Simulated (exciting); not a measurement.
Two BSE runs for the Cd L₃ edge of CdCl2, space group P1. Run A: exciting, all-electron LAPW+lo, LDA, exchange and screened direct term (singlet BSE), 4×3×3 shifted k points, 31 conduction bands, |G+q| up to 3 bohr⁻¹ (2 in the exchange term), full RPA screening with nempty = 59, Lorentzian half width 1.25 eV. Run B has a fault in its input.

Energy from the Kohn–Sham onset, core level to the lowest empty state found on the meshes used; one zero for both, scaled to A's maximum:

```tsv
E (eV)	A	B
-11.5	0.02	0.06
-11.0	0.02	0.07
-10.5	0.02	0.08
-10.0	0.03	0.09
-9.5	0.03	0.10
-9.0	0.03	0.11
-8.5	0.03	0.13
-8.0	0.04	0.15
-7.5	0.04	0.18
-7.0	0.04	0.23
-6.5	0.05	0.30
-6.0	0.05	0.38
-5.5	0.06	0.46
-5.0	0.07	0.52
-4.5	0.08	0.59
-4.0	0.09	0.69
-3.5	0.11	0.83
-3.0	0.14	1.02
-2.5	0.18	1.20
-2.0	0.24	1.28
-1.5	0.28	1.25
-1.0	0.30	1.21
-0.5	0.30	1.19
0.0	0.33	1.23
0.5	0.39	1.33
1.0	0.48	1.44
1.5	0.58	1.48
2.0	0.64	1.47
2.5	0.64	1.45
3.0	0.63	1.44
3.5	0.64	1.41
4.0	0.70	1.37
4.5	0.79	1.37
5.0	0.90	1.39
5.5	0.95	1.40
6.0	0.96	1.38
6.5	0.97	1.37
7.0	0.97	1.38
7.5	0.95	1.41
8.0	0.92	1.43
8.5	0.92	1.42
9.0	0.94	1.37
9.5	0.93	1.31
10.0	0.92	1.25
10.5	0.92	1.20
11.0	0.95	1.18
11.5	0.98	1.17
12.0	1.00	1.18
12.5	0.99	1.18
13.0	0.96	1.17
13.5	0.93	1.17
14.0	0.91	1.18
14.5	0.90	1.18
15.0	0.90	1.17
15.5	0.90	1.13
16.0	0.89	1.07
16.5	0.89	0.99
17.0	0.91	0.92
17.5	0.95	0.85
18.0	0.97	0.79
18.5	0.96	0.72
19.0	0.93	0.65
19.5	0.89	0.58
20.0	0.85	0.52
```

Q: What most likely went wrong in run B?

The basis cutoff rgkmax is far too low (basis cutoff rgkmax from 7 to 3.5). The spectrum differs from run A by 74 % r.m.s. Moving the earlier curve by -7.5 eV leaves 40 %. The highest maximum lies at 1.5 eV (1.48), against 12.1 eV (1.00). The first bright state moves from -1.45 to -5.62 eV. The lowest bare transition of this run lies at -4.44 eV, against 0.53. A small basis shifts bands and core levels against each other. Other settings could leave a like mark; this is the change that was made.

Measured cost of this study's runs, whether or not they are used above (exciting, LDA, LAPW, CdCl2, 3 atoms), all on 4 MPI ranks of Intel Xeon 6975P-C (Granite Rapids), shared host:

| run | k-mesh | empty bands | runs | wall time |
| --- | --- | --- | --- | --- |
| SCF | 4×4×3 | – | 2 | 24 s each |
| core-level BSE | 4×3×3 | 31 | 1 | 12 min |
| SCF (altered settings) | 4×4×3 | – | 1 | 20 s |
| core-level BSE (altered settings) | 4×3×3 | 31 | 1 | 11 min |

Each time is that of one step. Some steps read the files of earlier runs, which need not all be listed here.

[Banner, clock and machine lines of the logs are left out without a mark of their own.]

[Logs are printed without paths, hosts, clocks, repeated set-up lines and the standing remarks that a program may print on its own settings, such as how far it seeks lower states.]

[Hosts, paths, dates, database ids (printed as entryN), source tags and the programs' standing remarks are cut or masked in the printed files.]
